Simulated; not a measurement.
# Where the muon stops in CaCl2

Wanted: stable muon positions in CaCl2, their energies and their couplings to electrons and nuclei. The muon is a hydrogen atom in the runs.

Method: DFT, PBE, plane-wave PAW, PAW set soft_2, spin-polarised where the cell is neutral, scalar-relativistic.

### 1. Set-up

The cell holds 13 atoms: 4 Ca, 8 Cl and 1 H. Its edges and angles: a = 6.405 Å, b = 6.405 Å, c = 8.369 Å, α = 90.0°, β = 90.0°, γ = 90.0°. It derives from CaCl2. Nearest the centre at fractional (0.113, 0.636, -0.002): H13 at 0.00 Å, Cl6 at 2.39 Å, Cl5 at 2.43 Å, Ca1 at 2.44 Å, Cl7 at 2.46 Å, Cl11 at 2.69 Å, Ca4 at 3.35 Å, Ca3 at 3.37 Å. The cell carries charge +1.

### 2. Start at (0.113, 0.636, -0.002), cell charge +1

The muon is put into a void, 2.39 Å from the nearest atom. The cell has one electron fewer, as for a bare positive muon.

Input file input.yaml:

```yaml
crystal:
  lattice:
    - [6.40523845, 0.0, 0.0]
    - [0.0, 6.40523845, 0.0]
    - [0.0, 0.0, 8.3686509]
  atoms:
    - { symbol: Ca, position: [0.0, 0.0, 0.0] }
    - { symbol: Ca, position: [0.0, 0.0, 0.5] }
    - { symbol: Ca, position: [0.5, 0.5, 0.25] }
    - { symbol: Ca, position: [0.5, 0.5, 0.75] }
    - { symbol: Cl, position: [0.19679613, 0.80320387, 0.25] }
    - { symbol: Cl, position: [0.19679613, 0.80320387, 0.75] }
    - { symbol: Cl, position: [0.30320387, 0.30320387, 0.0] }
    - { symbol: Cl, position: [0.30320387, 0.30320387, 0.5] }
    - { symbol: Cl, position: [0.80320387, 0.19679613, 0.25] }
    - { symbol: Cl, position: [0.80320387, 0.19679613, 0.75] }
    - { symbol: Cl, position: [0.69679613, 0.69679613, 0.0] }
    - { symbol: Cl, position: [0.69679613, 0.69679613, 0.5] }
    - { symbol: H, position: [0.11307, 0.63626, -0.00239] }
total_charge: 1
kpoints:
  mp_grid: { grid: [2, 2, 2] }
scf:
  lower_state_search: "off"
  occupations: { method: fermi_dirac, width: 0.02 }
hamiltonian:
  xc: pbe
output:
  efg:
    contact_densities: true
    quadrupole_moments_barn: { Ca: -0.0408, Cl: -0.08112 }
  forces: true
# [... lines on directions and stored grids left out ...]
relax:
  f_tol: 0.03
  max_steps: 35
```

The run is started by

```
$ dft run input.yaml --threads 2 --pin off --max-ram 5120MiB --backend cpu --events-out ev --progress --plain --runs-dir out
```

Numbers of over 12 decimals in the logs are rounded to 6 here.

What it wrote:

```text
Engine: dft, aarch64-unknown-linux-gnu
Pseudopotentials: kind: paw
Pseudopotential: Ca, paw, valence charge 10, recommended cutoff 420 eV (normal), Ca.paw
Pseudopotential: Cl, paw, valence charge 7, recommended cutoff 420 eV (normal), Cl.paw
Pseudopotential: H, paw, valence charge 1, recommended cutoff 420 eV (normal), H.paw
Functional definition: PBE
  parameter kappa = 0.804
  parameter beta = 0.066725
  exchange = pbe_x(kappa = kappa, mu = beta*pi^2/3)
  correlation = pbe_c(beta = beta)
Crystal: 13 atoms, lattice volume = 343.341 Å³
Basis set: ecut = 420 eV, 6703 PW (Γ), exchange–correlation on 90×90×120 points (8 copies of the dense FFT grid, shifted against one another)
Bands: 61, of which v1, the nominal top of the filled ones, is band 48 counted from 1 (47 counted from 0)
Symmetry: 1 space group operations
Space group: P1 (ITA 1), of the structure as read, at distance tolerance 7.0e-5 Å
k-points: 8
Non-local potential: Ca, projectors of the file, l = 0: 3, l = 1: 2, l = 2: 2
Non-local potential: Cl, projectors of the file, l = 0: 2, l = 1: 2, l = 2: 2
Non-local potential: H, projectors of the file, l = 0: 2, l = 1: 1
PAW form: soft (Blöchl's): semilocal exchange-correlation on the pseudo side does not see the compensation charge
PAW one-centre angular grid: Ca, 110 points (default); XC on 64 Gauss nodes
PAW one-centre angular grid: Cl, 110 points (default); XC on 64 Gauss nodes
PAW one-centre angular grid: H, 110 points (default); XC on 64 Gauss nodes
Initial density: superposition of atomic densities (neutral atoms scaled as one to the charged cell's electrons: chi_scale 0, normalization atom), corrected by the library's trained network
Initial wavefunctions: pseudopotential atomic-orbital guess
Functional: x = pbe(κ = 0.804, μ = 0.219515), c = pbe(β = 0.066725)
SCF iter   1: F=—  HF=-15949.964179 eV  |F-HF|=—  |Δ(HF+E_count)|=         —  Δρ=2.33e-2  dr2=3.83e0  ethr=1.77e-3  ⟨swp⟩=11.1  Hψ=2663  notcnv=0  defer=9
preconditioner: auto → Resta (q_TF=auto, 2.206 Å⁻¹)  ε∞=3.5  [insulator: Δε(μ)=2.829 eV  Ē_g=10.055 eV  σ=0.020 eV  W_gap=1.00  n_scr=64 (ndim 8)  ℏωp=16.0 eV  f_vac=0.087  D(μ)=0.00/eV (n_scr^D=0)  ε∞_Penn≈3.5]
SCF iter   2: F=—  HF=-15948.855103 eV  |F-HF|=—  |Δ(HF+E_count)|=    1.11e0  Δρ=8.30e-3  dr2=5.91e-1  ethr=1.77e-3  ⟨swp⟩=3.0  Hψ=870  notcnv=0  defer=49
SCF iter   3: F=—  HF=-15948.639902 eV  |F-HF|=—  |Δ(HF+E_count)|=   2.15e-1  Δρ=2.68e-3  dr2=4.72e-2  ethr=6.15e-4  ⟨swp⟩=3.4  Hψ=841  notcnv=0  defer=49
SCF iter   4: F=—  HF=-15948.626838 eV  |F-HF|=—  |Δ(HF+E_count)|=   1.31e-2  Δρ=7.70e-4  dr2=6.05e-3  ethr=4.92e-5  ⟨swp⟩=3.6  Hψ=804  notcnv=0  defer=52
[...]
relax step  16: F+E_penalty+E_count = -15951.14931390 eV  Δ(F+E_penalty+E_count) = -1.257e-7 eV  max|allowed force component| = 1.297e-2 eV/Å  Δτ_max = 0.0000 Å  (3 SCF iters, accepted)
NSCF: frozen V_eff on 8 k-points
[...]
SCF converged after 3 iterations
Free energy (F): -15951.149314 eV
Harris-Foulkes:  -15951.149314 eV  (|F-HF|=1.39e-8)
Internal energy: -15951.149314 eV  (E = F + TS)
E sigma→0 (E₀):  -15951.149314 eV
Fermi energy:    4.305211 eV
[...]
--- Forces (eV/Å), atoms counted from 1 ---
  atom   1  Ca    -0.00578684     0.00221918     0.00306998
  atom   2  Ca    -0.00066134    -0.00141445     0.00175826
  atom   3  Ca     0.00406024     0.00296078     0.00615269
  atom   4  Ca     0.00552215     0.00117761    -0.00655957
  atom   5  Cl     0.00120038     0.00043065    -0.00089206
  atom   6  Cl    -0.00142096     0.00383829    -0.00442957
  atom   7  Cl     0.00424975    -0.01296401     0.00551176
  atom   8  Cl    -0.00091035    -0.00112439    -0.00184675
  atom   9  Cl     0.00016396     0.00036502    -0.00115114
  atom  10  Cl     0.00085999     0.00042715     0.00042919
  atom  11  Cl     0.00046216     0.00115230    -0.00077791
  atom  12  Cl    -0.00091429    -0.00187612     0.00064765
  atom  13  H     -0.00676883     0.00482097    -0.00191667
  max |Σ_I F_I| component: 5.60e-5 eV/Å
--- PAW observables at the nuclei: V_zz in 10²¹ V/m², potentials from the cell's mean, atoms counted from 1 ---
[...]
atom  12  Cl V_zz =    -5.034883   η = 0.6132   by run symmetry: allowed   C_q = +9.8758 MHz
            electrostatic potential = -1773.223930 V   contact ρ = 24093.179284 e/Å³
  atom  13  H  V_zz =    +0.945762   η = 0.0753   by run symmetry: allowed
            electrostatic potential = -33.909419 V   contact ρ = 2.232711 e/Å³
--- Band table (eV; the first three rows and the last of 8) ---
  k-point 0: bands = [... 44 lower, 1.2209, 1.4949, 1.5128, 1.6767, 6.9011, 7.1749, 7.6411, 7.7690, ... 9 higher]
  k-point 1: bands = [... 44 lower, 1.3738, 1.4237, 1.4741, 1.5738, 7.3652, 7.5102, 7.7150, 7.7597, ... 9 higher]
  k-point 2: bands = [... 44 lower, 1.2467, 1.2844, 1.4438, 1.5216, 7.0965, 7.3741, 7.4902, 7.5280, ... 9 higher]
  k-point 7: bands = [... 44 lower, 1.2530, 1.2838, 1.3978, 1.4540, 7.3542, 7.5789, 7.7551, 7.8038, ... 9 higher]
--- Relaxed structure (16 steps of the walk, 15 accepted, 0 SCFs on fresh bases) ---
  F+E_penalty+E_count = -15951.14931390 eV   max|allowed force component| = 1.297e-2 eV/Å
  atoms:
    - { symbol: Ca, position: [-0.045075, -0.000633127, 0.019605] }
    - { symbol: Ca, position: [0.00751025, 0.015627, 0.504948] }
    - { symbol: Ca, position: [0.492817, 0.520861, 0.265969] }
    - { symbol: Ca, position: [0.543358, 0.512211, 0.736609] }
    - { symbol: Cl, position: [0.228914, 0.862670, 0.248066] }
    - { symbol: Cl, position: [0.201011, 0.794316, 0.788034] }
    - { symbol: Cl, position: [0.238744, 0.368946, -0.013296] }
    - { symbol: Cl, position: [0.278183, 0.347898, 0.515103] }
    - { symbol: Cl, position: [0.757371, 0.178099, 0.266473] }
    - { symbol: Cl, position: [0.765123, 0.154489, 0.755603] }
    - { symbol: Cl, position: [0.721160, 0.650777, 0.00994905] }
    - { symbol: Cl, position: [0.747083, 0.677101, 0.492878] }
    - { symbol: H, position: [0.176871, 0.553898, -0.092331] }
```

Wall time 64 s (2 threads of Arm Neoverse V1, shared host); peak memory 0.68 GiB; 2.1 min of CPU time.

Step by step:

```tsv
step	energy less that of the first step (eV)	largest force component (eV/Å)
1	0.0000	1.0784
2	-0.8372	0.8899
3	-1.3624	1.1030
4	-1.8795	1.2135
5	-1.8521	4.1600
6	-2.1209	0.8447
7	-2.2652	0.7556
8	-2.3765	0.3959
9	-2.4365	0.1444
10	-2.4781	0.0871
11	-2.4917	0.1512
12	-2.5146	0.0622
13	-2.5192	0.0483
14	-2.5226	0.0433
15	-2.5231	0.0130
16	-2.5231	0.0130
```

Relaxation step 5 was tried and not accepted.

The atoms that moved most (Å):

```tsv
atom	dx	dy	dz	length
H13	0.409	-0.528	-0.753	1.006
Cl7	-0.413	0.421	-0.111	0.600
Cl5	0.206	0.381	-0.016	0.433
Cl10	-0.244	-0.271	0.047	0.368
Cl8	-0.160	0.286	0.126	0.352
Cl12	0.322	-0.126	-0.060	0.351
Cl9	-0.294	-0.120	0.138	0.346
Cl11	0.156	-0.295	0.083	0.344
```

The relaxed structure:

```cif
data_structure
_symmetry_space_group_name_H-M 'P 1'
_symmetry_Int_Tables_number 1
_cell_length_a 6.4052
_cell_length_b 6.4052
_cell_length_c 8.3687
_cell_angle_alpha 90.000
_cell_angle_beta 90.000
_cell_angle_gamma 90.000
_cell_volume 343.34
loop_
_atom_site_label
_atom_site_type_symbol
_atom_site_fract_x
_atom_site_fract_y
_atom_site_fract_z
_atom_site_occupancy
Ca1 Ca 0.95492 0.99937 0.01961 1
Ca2 Ca 0.00751 0.01563 0.50495 1
Ca3 Ca 0.49282 0.52086 0.26597 1
Ca4 Ca 0.54336 0.51221 0.73661 1
Cl5 Cl 0.22891 0.86267 0.24807 1
Cl6 Cl 0.20101 0.79432 0.78803 1
Cl7 Cl 0.23874 0.36895 0.98670 1
Cl8 Cl 0.27818 0.34790 0.51510 1
Cl9 Cl 0.75737 0.17810 0.26647 1
Cl10 Cl 0.76512 0.15449 0.75560 1
Cl11 Cl 0.72116 0.65078 0.00995 1
Cl12 Cl 0.74708 0.67710 0.49288 1
H13 H 0.17687 0.55390 0.90767 1
```

Nearest to the muon at the end: Cl 1.41 Å, Cl 1.84 Å, Ca 2.76 Å, Cl 3.10 Å, Ca 3.32 Å, Cl 3.48 Å. The second moment of the nuclear dipoles gives a zero-field width Δ of 0.141 μs⁻¹.

### 3. Start at (0.113, 0.636, -0.002), neutral cell

The muon is put into a void, 2.39 Å from the nearest atom. The cell keeps the electron, as for muonium.

input.yaml: that of step 2 with these lines changed.

```diff
@@ -18,4 +18,5 @@
     - { symbol: Cl, position: [0.69679613, 0.69679613, 0.5] }
-    - { symbol: H, position: [0.11307, 0.63626, -0.00239] }
-total_charge: 1
+    - { symbol: H, position: [0.11307, 0.63626, -0.00239], spin: 0.8 }
+magnetization:
+  spin_polarized: true
 kpoints:
```

What it wrote:

```text
[...]
Crystal: 13 atoms, lattice volume = 343.341 Å³
Basis set: ecut = 420 eV, 6703 PW (Γ), exchange–correlation on 90×90×120 points (8 copies of the dense FFT grid, shifted against one another)
Bands: 62, of which v1, the nominal top of the filled ones, is band 49 counted from 1 (48 counted from 0)
Symmetry: 1 space group operations
[...]
k-points: 8
[...]
Starting moments: Σ|m| = 0.8 μB on 1 of 13 sites
[...]
SCF iter   1: F=—  HF=-15953.015644 eV  |F-HF|=—  |Δ(HF+E_count)|=         —  Δρ=2.93e-2 (↑2.93e-2 ↓2.89e-2)  dr2=2.14e1  dr2_m=1.37e-2  M=1.000 μB ∫|m|=1.008 μB  β_m=0.30  ethr=3.10e-3  ⟨swp⟩=11.7  Hψ=5441  notcnv=0
[...]
spin=Collinear: Resta preconditioning applied to the charge; magnetization (m = ρ↑ − ρ↓) channel mixes plain (no charge-response kernel on spin).
[...]
--- Band table (eV; the first three rows and the last of 16) ---
[...]
--- Relaxed structure (9 steps of the walk, 9 accepted, 0 SCFs on fresh bases) ---
  F+E_penalty+E_count = -15945.83408412 eV   max|allowed force component| = 1.500e-2 eV/Å
  atoms:
    - { symbol: Ca, position: [0.010695, -0.0083314, -0.00020546] }
    - { symbol: Ca, position: [0.000154812, 0.013530, 0.499849] }
    - { symbol: Ca, position: [0.505600, 0.503791, 0.249966] }
    - { symbol: Ca, position: [0.505589, 0.503802, 0.749612] }
    - { symbol: Cl, position: [0.184987, 0.792333, 0.258588] }
    - { symbol: Cl, position: [0.184988, 0.792286, 0.741076] }
    - { symbol: Cl, position: [0.341287, 0.276016, -0.000187387] }
    - { symbol: Cl, position: [0.333429, 0.287212, 0.499772] }
    - { symbol: Cl, position: [0.835366, 0.225396, 0.244277] }
    - { symbol: Cl, position: [0.835293, 0.225416, 0.755364] }
    - { symbol: Cl, position: [0.656832, 0.739664, -0.000199419] }
    - { symbol: Cl, position: [0.686279, 0.717974, 0.499781] }
    - { symbol: H, position: [0.032571, 0.567171, -8.272360086654756e-5] }
[key lines of the parts left out:]
SCF converged after 2 iterations
Magnetization: 1.0000 μB (49.0000 up, 48.0000 down)
Free energy (F): -15945.834084 eV
Fermi energy:    4.230175 eV
```

Elapsed: 94 s, on 2 threads; peak memory 0.77 GiB.

Relaxation path:

```tsv
step	energy less that of the first step (eV)	largest force component (eV/Å)
1	0.0000	0.3482
2	-0.0649	0.1660
3	-0.0885	0.0644
4	-0.1024	0.0293
5	-0.1086	0.0142
6	-0.1109	0.0173
7	-0.1127	0.0300
8	-0.1142	0.0150
9	-0.1142	0.0150
```

The atoms that moved most (Å):

```tsv
atom	dx	dy	dz	length
H13	-0.516	-0.443	0.019	0.680
Cl11	-0.256	0.275	-0.002	0.375
Cl7	0.244	-0.174	-0.002	0.300
Cl9	0.206	0.183	-0.048	0.280
Cl10	0.206	0.183	0.045	0.279
Cl8	0.194	-0.102	-0.002	0.219
Cl12	-0.067	0.136	-0.002	0.151
Cl6	-0.076	-0.070	-0.075	0.127
```

Final coordinates:

```
Ca Cl H
1.0
     6.40524    0.00000    0.00000
     0.00000    6.40524    0.00000
     0.00000    0.00000    8.36865
Ca Cl H
4 8 1
Direct
  0.01069 0.99167 0.99979
  0.00015 0.01353 0.49985
  0.50560 0.50379 0.24997
  0.50559 0.50380 0.74961
  0.18499 0.79233 0.25859
  0.18499 0.79229 0.74108
  0.34129 0.27602 0.99981
  0.33343 0.28721 0.49977
  0.83537 0.22540 0.24428
  0.83529 0.22542 0.75536
  0.65683 0.73966 0.99980
  0.68628 0.71797 0.49978
  0.03257 0.56717 0.99992
```

Nearest to the muon at the end: Cl 2.65 Å, Cl 2.72 Å, Ca 2.72 Å, Cl 2.78 Å, Cl 2.78 Å, Cl 3.25 Å. The cell keeps 1.00 μB; muon coupling A_iso 4378 MHz.

### 4. Start at (0.385, 0.705, 0.311), cell charge +1

The muon is put 1.45 Å from its nearest atom, a rough guess at a bonding site. The cell has one electron fewer, as for a bare positive muon.

input.yaml: that of step 3 with these lines changed.

```diff
@@ -18,5 +18,4 @@
     - { symbol: Cl, position: [0.69679613, 0.69679613, 0.5] }
-    - { symbol: H, position: [0.11307, 0.63626, -0.00239], spin: 0.8 }
-magnetization:
-  spin_polarized: true
+    - { symbol: H, position: [0.38464, 0.70535, 0.31051] }
+total_charge: 1
 kpoints:
@@ -33,3 +32,2 @@
   forces: true
-# [... lines on directions and stored grids left out ...]
 relax:
```

What it wrote:

```text
[...]
Crystal: 13 atoms, lattice volume = 343.341 Å³
Basis set: ecut = 420 eV, 6703 PW (Γ), exchange–correlation on 90×90×120 points (8 copies of the dense FFT grid, shifted against one another)
Bands: 61, of which v1, the nominal top of the filled ones, is band 48 counted from 1 (47 counted from 0)
Symmetry: 1 space group operations
[...]
k-points: 8
[...]
SCF iter   1: F=—  HF=-15948.864073 eV  |F-HF|=—  |Δ(HF+E_count)|=         —  Δρ=1.59e-2  dr2=1.66e0  ethr=1.77e-3  ⟨swp⟩=10.6  Hψ=2707  notcnv=0  defer=8
[...]
SCF iter   7: F=-15948.181956 eV  HF=-15948.181955 eV  |F-HF|=7.99e-7  |Δ(HF+E_count)|=   9.06e-6  Δρ=1.53e-5  dr2=1.37e-6  ethr=9.88e-9  ⟨swp⟩=4.0  Hψ=1465  notcnv=0
SCF 1 converged in 7 iterations: F = -15948.181956 eV  dr2 = 1.37e-6
[...]
atom  13  H  V_zz =    +0.915762   η = 0.0810   by run symmetry: allowed
            electrostatic potential = -33.916055 V   contact ρ = 2.225318 e/Å³
--- Relaxed structure (14 steps of the walk, 12 accepted, 0 SCFs on fresh bases) ---
  F+E_penalty+E_count = -15951.14918326 eV   max|allowed force component| = 1.014e-2 eV/Å
  atoms:
    - { symbol: Ca, position: [-0.014364, -0.020622, -0.00960074] }
    - { symbol: Ca, position: [0.00205367, 0.031103, 0.505556] }
    - { symbol: Ca, position: [0.489742, 0.442314, 0.221971] }
    - { symbol: Ca, position: [0.480683, 0.493436, 0.751363] }
    - { symbol: Cl, position: [0.207832, 0.785184, 0.273962] }
    - { symbol: Cl, position: [0.139025, 0.757149, 0.733887] }
    - { symbol: Cl, position: [0.325102, 0.238760, -0.021824] }
    - { symbol: Cl, position: [0.350228, 0.265237, 0.495416] }
    - { symbol: Cl, position: [0.847688, 0.221103, 0.241470] }
    - { symbol: Cl, position: [0.823575, 0.229115, 0.751995] }
    - { symbol: Cl, position: [0.653833, 0.707751, 0.000524504] }
    - { symbol: Cl, position: [0.632529, 0.746889, 0.472550] }
    - { symbol: H, position: [0.446713, 0.807931, 0.393240] }
[key lines of the parts left out:]
SCF converged after 6 iterations
Free energy (F): -15951.149183 eV
Fermi energy:    4.304664 eV
```

The job ended after 49 s (2 threads; peak memory 0.65 GiB).

The steps of the relaxation:

```tsv
step	energy less that of the first step (eV)	largest force component (eV/Å)
1	0.0000	5.4176
2	-1.7227	2.6004
3	-2.3840	1.1102
4	-2.6826	0.5736
5	-2.8369	0.2021
6	-2.8899	0.4233
7	-2.9310	0.1086
8	-2.9430	0.0845
9	-2.9402	0.1926
10	-2.9552	0.0558
11	-2.9618	0.0714
12	-2.9659	0.0582
13	-2.9584	0.4083
14	-2.9672	0.0101
```

Relaxation steps 9, 13 were tried and not accepted.

The atoms that moved most (Å):

```tsv
atom	dx	dy	dz	length
H13	0.398	0.657	0.692	1.034
Cl12	-0.412	0.321	-0.230	0.570
Cl6	-0.370	-0.295	-0.135	0.492
Cl7	0.140	-0.413	-0.183	0.473
Ca3	-0.066	-0.369	-0.235	0.443
Cl8	0.301	-0.243	-0.038	0.389
Cl9	0.285	0.156	-0.071	0.332
Cl11	-0.275	0.070	0.004	0.284
```

Nearest to the muon at the end: Cl 1.42 Å, Cl 1.83 Å, Ca 2.76 Å, Cl 3.11 Å, Ca 3.32 Å, Cl 3.48 Å. The second moment of the nuclear dipoles gives a zero-field width Δ of 0.141 μs⁻¹.

[end of part 1 of 2]

[Logs are printed without paths, hosts, clocks, repeated set-up lines and the standing remarks that a program may print on its own settings, such as how far it seeks lower states.]

[Hosts, paths, dates, database ids (printed as entryN), source tags and the programs' standing remarks are cut or masked in the printed files.]
